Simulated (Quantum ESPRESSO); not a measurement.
# ZnCo3C: a ladder in cutoff, mesh and threshold together

Wanted: the cheapest choice of cutoff, mesh and threshold together that holds the magnetic results of ZnCo3C.

Program: Quantum ESPRESSO 7.5. Level of theory: PBE; plane waves with SSSP 1.3 efficiency PBE potentials, no spin-orbit coupling (settings of the first rung). Results are calculated unless marked as measured.

### Step 1. Starting point

Symmetry: Pm-3m, No. 221, cubic system. Conventional cell: a = 3.727 Å, b = 3.727 Å, c = 3.727 Å, α = 90.00°, β = 90.00°, γ = 90.00°. Nearest to Zn lie 12 Co at 2.64 Å. Nearest to Co lie 2 C at 1.86 Å and 4 Zn at 2.64 Å and 8 Co at 2.64 Å. C has 6 Co at 1.86 Å nearest. Farther neighbours are not listed.

The cell comes from Materials Project 2023-11-01, a database of computed structures, and need not be the stable phase.

### Step 2. Rung 1, start ferro +++

pw.in reads:

```
&CONTROL
  calculation = 'scf'
  prefix = 'pwscf'
  outdir = './tmp'
  pseudo_dir = './pseudo'
  disk_io = 'nowf'
  tprnfor = .true.
  tstress = .true.
/
&SYSTEM
  ibrav = 0
  celldm(1) = 8
  nat = 5
  ntyp = 3
  ecutwfc = 28
  ecutrho = 220
  nbnd = 51
  occupations = 'smearing'
  smearing = 'fd'
  degauss = 0.00367493
  nspin = 2
  starting_magnetization(1) = 0
  starting_magnetization(2) = 0.1176
  starting_magnetization(3) = 0
/
&ELECTRONS
  conv_thr = 5d-06
  electron_maxstep = 150
  mixing_beta = 0.3
/
ATOMIC_SPECIES
Zn     65.3800 Zn_pbe_v1.uspp.F.UPF
Co     58.9332 Co_pbe_v1.2.uspp.F.UPF
C      12.0110 C.pbe-n-kjpaw_psl.1.0.0.UPF
CELL_PARAMETERS alat
   0.8803653774225    0.0000000000000    0.0000000000000
   0.0000000000000    0.8803653774225    0.0000000000000
   0.0000000000000    0.0000000000000    0.8803653774225
ATOMIC_POSITIONS crystal
Zn      0.0000000000    0.0000000000    0.0000000000
Co      0.0000000000    0.5000000000    0.5000000000
Co      0.5000000000    0.5000000000    0.0000000000
Co      0.5000000000    0.0000000000    0.5000000000
C       0.5000000000    0.5000000000    0.5000000000
K_POINTS automatic
4 4 4 0 0 0
```

The run is started by

```
> OMP_NUM_THREADS=1 mpirun -n 2 pw.x -nk 2 -in pw.in > pw.out
```

Log:

```text
Program PWSCF v.7.5 starts

     file C.pbe-n-kjpaw_psl.1.0.0.UPF: wavefunction(s)  2S 2P renormalized
     Message from routine setup:
     using ibrav=0 with symmetry is DISCOURAGED, use correct ibrav instead

     K-points division:     npool     =       2
     Subspace diagonalization in iterative solution of the eigenvalue problem:

     bravais-lattice index     =            0
     lattice parameter (alat)  =       8.0000  a.u.
     unit-cell volume          =     349.3485 (a.u.)^3
     number of atoms/cell      =            5
     number of atomic types    =            3
     number of electrons       =        75.00
     number of Kohn-Sham states=           51
     kinetic-energy cutoff     =      28.0000  Ry
     charge density cutoff     =     220.0000  Ry
     scf convergence threshold =      5.0E-06
     mixing beta               =       0.3000
     number of iterations used =            8  plain     mixing
     Exchange-correlation= SLA  PW   PBX  PBC
                           (   1   4   3   4   0   0   0)

     celldm(1)=   8.000000  celldm(2)=   0.000000  celldm(3)=   0.000000
     celldm(4)=   0.000000  celldm(5)=   0.000000  celldm(6)=   0.000000

     crystal axes: (cart. coord. in units of alat)
               a(1) = (   0.880365   0.000000   0.000000 )
               a(2) = (   0.000000   0.880365   0.000000 )
               a(3) = (   0.000000   0.000000   0.880365 )

     reciprocal axes: (cart. coord. in units 2 pi/alat)
               b(1) = (  1.135892  0.000000  0.000000 )
               b(2) = (  0.000000  1.135892  0.000000 )
               b(3) = (  0.000000  0.000000  1.135892 )

     PseudoPot. # 1 for Zn read from file:
     Zn_pbe_v1.uspp.F.UPF
     Pseudo is Ultrasoft, Zval = 20.0

     PseudoPot. # 2 for Co read from file:
     Co_pbe_v1.2.uspp.F.UPF
     Pseudo is Ultrasoft + core correction, Zval = 17.0

     PseudoPot. # 3 for C  read from file:
     C.pbe-n-kjpaw_psl.1.0.0.UPF
     Pseudo is Projector augmented-wave + core cor, Zval =  4.0

     atomic species   valence    mass     pseudopotential
     Zn               20.00    65.38000     Zn( 1.00)
     Co               17.00    58.93320     Co( 1.00)
     C                 4.00    12.01100     C ( 1.00)

     Starting magnetic structure
     atomic species   magnetization
     Zn              0.000
     Co              0.118
     C               0.000

     48 Sym. Ops., with inversion, found

   Cartesian axes

     site n.     atom                  positions (alat units)
         1        Zn     tau(   1) = (   0.0000000   0.0000000   0.0000000  )
         2        Co     tau(   2) = (   0.0000000   0.4401827   0.4401827  )
         3        Co     tau(   3) = (   0.4401827   0.4401827   0.0000000  )
         4        Co     tau(   4) = (   0.4401827   0.0000000   0.4401827  )
         5        C      tau(   5) = (   0.4401827   0.4401827   0.4401827  )

     number of k points=    10  Fermi-Dirac smearing, width (Ry)=  0.0037
                       cart. coord. in units 2pi/alat
        k(    1) = (   0.0000000   0.0000000   0.0000000), wk =   0.0156250
        k(    2) = (   0.0000000   0.0000000   0.2839730), wk =   0.0937500
        k(    3) = (   0.0000000   0.0000000  -0.5679460), wk =   0.0468750
        k(    4) = (   0.0000000   0.2839730   0.2839730), wk =   0.1875000
        k(    5) = (   0.0000000   0.2839730  -0.5679460), wk =   0.1875000
        [... 5 further k-points ...]

     Dense  grid:    19309 G-vectors     FFT dimensions: (  36,  36,  36)

     Smooth grid:     6979 G-vectors     FFT dimensions: (  24,  24,  24)

     Check: negative core charge=   -0.000036
     Generating pointlists ...
     new r_m :   0.2568 (alat units)  2.0543 (a.u.) for type    1
     new r_m :   0.1816 (alat units)  1.4526 (a.u.) for type    2
     new r_m :   0.1816 (alat units)  1.4526 (a.u.) for type    3

     Initial potential from superposition of free atoms

     starting charge      71.9998, renormalised to      75.0000
     Starting wfcs are   56 randomized atomic wfcs
     Checking if some PAW data can be deallocated...

     Self-consistent Calculation

     iteration #  1     ecut=    28.00 Ry     beta= 0.30
     Davidson diagonalization with overlap
     ethr =  1.00E-02,  avg # of iterations =  2.9

     total energy              =   -1355.24118150 Ry
     estimated scf accuracy    <      53.36768503 Ry

     total magnetization       =     3.40 Bohr mag/cell
     absolute magnetization    =     3.50 Bohr mag/cell

     iteration #  2     ecut=    28.00 Ry     beta= 0.30
     Davidson diagonalization with overlap
     ethr =  1.00E-02,  avg # of iterations =  2.8

     total energy              =   -1374.35731293 Ry
     estimated scf accuracy    <      16.70676921 Ry

     total magnetization       =     5.02 Bohr mag/cell
     absolute magnetization    =     5.35 Bohr mag/cell

     [... further iterations left out ...]

     iteration # 39     ecut=    28.00 Ry     beta= 0.30
     Davidson diagonalization with overlap
     ethr =  5.66E-08,  avg # of iterations =  2.0

     total energy              =   -1375.01197543 Ry
     estimated scf accuracy    <       0.00000836 Ry

     total magnetization       =     0.86 Bohr mag/cell
     absolute magnetization    =     1.11 Bohr mag/cell

     iteration # 40     ecut=    28.00 Ry     beta= 0.30
     Davidson diagonalization with overlap
     ethr =  1.11E-08,  avg # of iterations =  1.2

     Magnetic moment per site  (integrated on atomic sphere of radius R)
     atom   1 (R=0.257)  charge= 18.7120  magn= -0.0202
     atom   2 (R=0.182)  charge= 14.1102  magn=  0.3150
     atom   3 (R=0.182)  charge= 14.1102  magn=  0.3150
     atom   4 (R=0.182)  charge= 14.1102  magn=  0.3150
     atom   5 (R=0.182)  charge=  2.8674  magn= -0.0357

     End of self-consistent calculation

     [... lines left out ...]
     the Fermi energy is    16.7260 ev

!    total energy              =   -1375.01198195 Ry
     estimated scf accuracy    <       0.00000146 Ry
     smearing contrib. (-TS)   =      -0.00213768 Ry
     internal energy E=F+TS    =   -1375.00984427 Ry

     The total energy is F=E-TS. E is the sum of the following terms:
     one-electron contribution =    -829.90845223 Ry
     hartree contribution      =     458.62392470 Ry
     xc contribution           =    -144.75902081 Ry
     ewald contribution        =    -852.79067304 Ry
     one-center paw contrib.   =      -6.17562288 Ry

     total magnetization       =     0.88 Bohr mag/cell
     absolute magnetization    =     1.12 Bohr mag/cell

     convergence has been achieved in  40 iterations

     Forces acting on atoms (cartesian axes, Ry/au):

     atom    1 type  1   force =     0.00000000    0.00000000    0.00000000
     atom    2 type  2   force =     0.00000000    0.00000000    0.00000000
     atom    3 type  2   force =     0.00000000    0.00000000    0.00000000
     atom    4 type  2   force =     0.00000000    0.00000000    0.00000000
     atom    5 type  3   force =     0.00000000    0.00000000    0.00000000

     Total force =     0.000000     Total SCF correction =     0.000000

     Computing stress (Cartesian axis) and pressure

          total   stress  (Ry/bohr**3)                   (kbar)     P=    -1409.75
  -0.00958326   0.00000000   0.00000000        -1409.75        0.00        0.00
   0.00000000  -0.00958326   0.00000000            0.00    -1409.75        0.00
   0.00000000   0.00000000  -0.00958326            0.00        0.00    -1409.75

=------------------------------------------------------------------------------=
   JOB DONE.
=------------------------------------------------------------------------------=
```

Elapsed: 39 s, on 2 MPI ranks of Arm Neoverse V1, shared host; peak memory 0.19 GiB.

Spin moment in the atom's sphere by atom:

| atom | spin moment in the atom's sphere (μB) |
| --- | --- |
| Zn1 | -0.020 |
| Co2 | 0.315 |
| Co3 | 0.315 |
| Co4 | 0.315 |
| C5 | -0.036 |

Numbers from this step:

```yaml
magnetization: 0.876 μB
final_state: ferromagnetic
```

### Step 3. Rung 1, start ferri ++-

Changes to pw.in since step 2:

```diff
@@ -13,6 +13,6 @@
   nat = 5
-  ntyp = 3
+  ntyp = 4
   ecutwfc = 28
   ecutrho = 220
-  nbnd = 51
+  nbnd = 49
   occupations = 'smearing'
@@ -23,3 +23,4 @@
   starting_magnetization(2) = 0.1176
-  starting_magnetization(3) = 0
+  starting_magnetization(3) = -0.1176
+  starting_magnetization(4) = 0
 /
@@ -32,3 +33,4 @@
 Zn     65.3800 Zn_pbe_v1.uspp.F.UPF
-Co     58.9332 Co_pbe_v1.2.uspp.F.UPF
+Co1    58.9332 Co_pbe_v1.2.uspp.F.UPF
+Co2    58.9332 Co_pbe_v1.2.uspp.F.UPF
 C      12.0110 C.pbe-n-kjpaw_psl.1.0.0.UPF
@@ -40,5 +42,5 @@
 Zn      0.0000000000    0.0000000000    0.0000000000
-Co      0.0000000000    0.5000000000    0.5000000000
-Co      0.5000000000    0.5000000000    0.0000000000
-Co      0.5000000000    0.0000000000    0.5000000000
+Co1     0.0000000000    0.5000000000    0.5000000000
+Co1     0.5000000000    0.5000000000    0.0000000000
+Co2     0.5000000000    0.0000000000    0.5000000000
 C       0.5000000000    0.5000000000    0.5000000000
```

Log:

```text
     [... lines left out ...]
Program PWSCF v.7.5 starts
     [... lines left out ...]
     number of atoms/cell      =            5
     [... lines left out ...]
     number of electrons       =        75.00
     number of Kohn-Sham states=           49
     kinetic-energy cutoff     =      28.0000  Ry
     charge density cutoff     =     220.0000  Ry
     scf convergence threshold =      5.0E-06
     [... lines left out ...]
     16 Sym. Ops., with inversion, found
     [... lines left out ...]
     number of k points=    18  Fermi-Dirac smearing, width (Ry)=  0.0037
     [... lines left out ...]
     iteration # 19     ecut=    28.00 Ry     beta= 0.30
     [... lines left out ...]
     Magnetic moment per site  (integrated on atomic sphere of radius R)
     atom   1 (R=0.257)  charge= 18.7122  magn= -0.0203
     atom   2 (R=0.182)  charge= 14.1100  magn=  0.3143
     atom   3 (R=0.182)  charge= 14.1100  magn=  0.3143
     atom   4 (R=0.182)  charge= 14.1109  magn=  0.3113
     atom   5 (R=0.182)  charge=  2.8673  magn= -0.0352
     [... lines left out ...]
     the Fermi energy is    16.7244 ev
!    total energy              =   -1375.01198123 Ry
     estimated scf accuracy    <       0.00000221 Ry
     smearing contrib. (-TS)   =      -0.00215580 Ry
     [... lines left out ...]
     total magnetization       =     0.87 Bohr mag/cell
     absolute magnetization    =     1.12 Bohr mag/cell
     convergence has been achieved in  19 iterations
     [... lines left out ...]
     Total force =     0.000000     Total SCF correction =     0.000000
     [... lines left out ...]
          total   stress  (Ry/bohr**3)                   (kbar)     P=    -1399.20
     [... lines left out ...]
```

Wall time 30 s (2 MPI ranks); peak memory 0.21 GiB; 61 s of CPU time.

Spin moment in the atom's sphere by atom:

| atom | spin moment in the atom's sphere (μB) |
| --- | --- |
| Zn1 | -0.020 |
| Co2 | 0.314 |
| Co3 | 0.314 |
| Co4 | 0.311 |
| C5 | -0.035 |

This step gave:

```yaml
magnetization: 0.87 μB
final_state: ferromagnetic
```

The typed signs were not kept.

### Step 4. Rung 2, start ferro +++

pw.in reads:

```
&CONTROL
  calculation = 'scf'
  prefix = 'pwscf'
  outdir = './tmp'
  pseudo_dir = './pseudo'
  disk_io = 'nowf'
  tprnfor = .true.
  tstress = .true.
/
&SYSTEM
  ibrav = 0
  celldm(1) = 8
  nat = 5
  ntyp = 3
  ecutwfc = 38
  ecutrho = 300
  nbnd = 51
  occupations = 'smearing'
  smearing = 'fd'
  degauss = 0.00367493
  nspin = 2
  starting_magnetization(1) = 0
  starting_magnetization(2) = 0.1176
  starting_magnetization(3) = 0
/
&ELECTRONS
  conv_thr = 5d-07
  electron_maxstep = 150
  mixing_beta = 0.3
/
ATOMIC_SPECIES
Zn     65.3800 Zn_pbe_v1.uspp.F.UPF
Co     58.9332 Co_pbe_v1.2.uspp.F.UPF
C      12.0110 C.pbe-n-kjpaw_psl.1.0.0.UPF
CELL_PARAMETERS alat
   0.8803653774225    0.0000000000000    0.0000000000000
   0.0000000000000    0.8803653774225    0.0000000000000
   0.0000000000000    0.0000000000000    0.8803653774225
ATOMIC_POSITIONS crystal
Zn      0.0000000000    0.0000000000    0.0000000000
Co      0.0000000000    0.5000000000    0.5000000000
Co      0.5000000000    0.5000000000    0.0000000000
Co      0.5000000000    0.0000000000    0.5000000000
C       0.5000000000    0.5000000000    0.5000000000
K_POINTS automatic
6 6 6 0 0 0
```

Log:

```text
     [... lines left out ...]
Program PWSCF v.7.5 starts
     [... lines left out ...]
     number of atoms/cell      =            5
     [... lines left out ...]
     number of electrons       =        75.00
     number of Kohn-Sham states=           51
     kinetic-energy cutoff     =      38.0000  Ry
     charge density cutoff     =     300.0000  Ry
     scf convergence threshold =      5.0E-07
     [... lines left out ...]
     48 Sym. Ops., with inversion, found
     [... lines left out ...]
     number of k points=    20  Fermi-Dirac smearing, width (Ry)=  0.0037
     [... lines left out ...]
     iteration # 22     ecut=    38.00 Ry     beta= 0.30
     [... lines left out ...]
     Magnetic moment per site  (integrated on atomic sphere of radius R)
     atom   1 (R=0.257)  charge= 18.7184  magn= -0.0257
     atom   2 (R=0.182)  charge= 14.0609  magn=  0.3667
     atom   3 (R=0.182)  charge= 14.0609  magn=  0.3667
     atom   4 (R=0.182)  charge= 14.0609  magn=  0.3667
     atom   5 (R=0.182)  charge=  2.8754  magn= -0.0384
     [... lines left out ...]
     the Fermi energy is    16.8323 ev
!    total energy              =   -1375.45870487 Ry
     estimated scf accuracy    <       0.00000014 Ry
     smearing contrib. (-TS)   =      -0.00227329 Ry
     [... lines left out ...]
     total magnetization       =     1.02 Bohr mag/cell
     absolute magnetization    =     1.31 Bohr mag/cell
     convergence has been achieved in  22 iterations
     [... lines left out ...]
     Total force =     0.000000     Total SCF correction =     0.000000
     [... lines left out ...]
          total   stress  (Ry/bohr**3)                   (kbar)     P=        0.87
     [... lines left out ...]
```

Wall time 64 s (2 MPI ranks); peak memory 0.28 GiB.

Numbers from this step:

```
magnetization  : 1.018 μB
final state    : ferromagnetic
largest moment : 0.3667 μB
```

### Step 5. Rung 2, start ferri ++-

Changes to pw.in since step 4:

```diff
@@ -13,6 +13,6 @@
   nat = 5
-  ntyp = 3
+  ntyp = 4
   ecutwfc = 38
   ecutrho = 300
-  nbnd = 51
+  nbnd = 49
   occupations = 'smearing'
@@ -23,3 +23,4 @@
   starting_magnetization(2) = 0.1176
-  starting_magnetization(3) = 0
+  starting_magnetization(3) = -0.1176
+  starting_magnetization(4) = 0
 /
@@ -32,3 +33,4 @@
 Zn     65.3800 Zn_pbe_v1.uspp.F.UPF
-Co     58.9332 Co_pbe_v1.2.uspp.F.UPF
+Co1    58.9332 Co_pbe_v1.2.uspp.F.UPF
+Co2    58.9332 Co_pbe_v1.2.uspp.F.UPF
 C      12.0110 C.pbe-n-kjpaw_psl.1.0.0.UPF
@@ -40,5 +42,5 @@
 Zn      0.0000000000    0.0000000000    0.0000000000
-Co      0.0000000000    0.5000000000    0.5000000000
-Co      0.5000000000    0.5000000000    0.0000000000
-Co      0.5000000000    0.0000000000    0.5000000000
+Co1     0.0000000000    0.5000000000    0.5000000000
+Co1     0.5000000000    0.5000000000    0.0000000000
+Co2     0.5000000000    0.0000000000    0.5000000000
 C       0.5000000000    0.5000000000    0.5000000000
```

Log:

```text
     [... lines left out ...]
Program PWSCF v.7.5 starts
     [... lines left out ...]
     number of atoms/cell      =            5
     [... lines left out ...]
     number of electrons       =        75.00
     number of Kohn-Sham states=           49
     kinetic-energy cutoff     =      38.0000  Ry
     charge density cutoff     =     300.0000  Ry
     scf convergence threshold =      5.0E-07
     [... lines left out ...]
     16 Sym. Ops., with inversion, found
     [... lines left out ...]
     number of k points=    40  Fermi-Dirac smearing, width (Ry)=  0.0037
     [... lines left out ...]
     iteration # 19     ecut=    38.00 Ry     beta= 0.30
     [... lines left out ...]
     Magnetic moment per site  (integrated on atomic sphere of radius R)
     atom   1 (R=0.257)  charge= 18.7185  magn= -0.0256
     atom   2 (R=0.182)  charge= 14.0607  magn=  0.3665
     atom   3 (R=0.182)  charge= 14.0607  magn=  0.3665
     atom   4 (R=0.182)  charge= 14.0610  magn=  0.3657
     atom   5 (R=0.182)  charge=  2.8755  magn= -0.0382
     [... lines left out ...]
     the Fermi energy is    16.8325 ev
!    total energy              =   -1375.45870492 Ry
     estimated scf accuracy    <       0.00000011 Ry
     smearing contrib. (-TS)   =      -0.00227245 Ry
     [... lines left out ...]
     total magnetization       =     1.02 Bohr mag/cell
     absolute magnetization    =     1.31 Bohr mag/cell
     convergence has been achieved in  19 iterations
     [... lines left out ...]
     Total force =     0.000000     Total SCF correction =     0.000000
     [... lines left out ...]
          total   stress  (Ry/bohr**3)                   (kbar)     P=       -2.48
     [... lines left out ...]
```

Wall time 93 s (2 MPI ranks); peak memory 0.32 GiB.

Numbers from this step:

```
magnetization  : 1.018 μB
final state    : ferromagnetic
largest moment : 0.3665 μB
```

The typed signs were not kept.

(Part 1 of 2 ends here.)

[Logs and program files are shortened in this print: banners, set-up blocks, solver, clock and traceback lines can be left out without a mark of their own.]

[Logs are printed without paths, hosts, clocks, repeated set-up lines and the standing remarks that a program may print on its own settings, such as how far it seeks lower states.]

[Hosts, paths, dates, database ids (printed as entryN), source tags and the programs' standing remarks are cut or masked in the printed files.]

[Where a cell is said to come from a database of computed structures, the database is the Materials Project.]
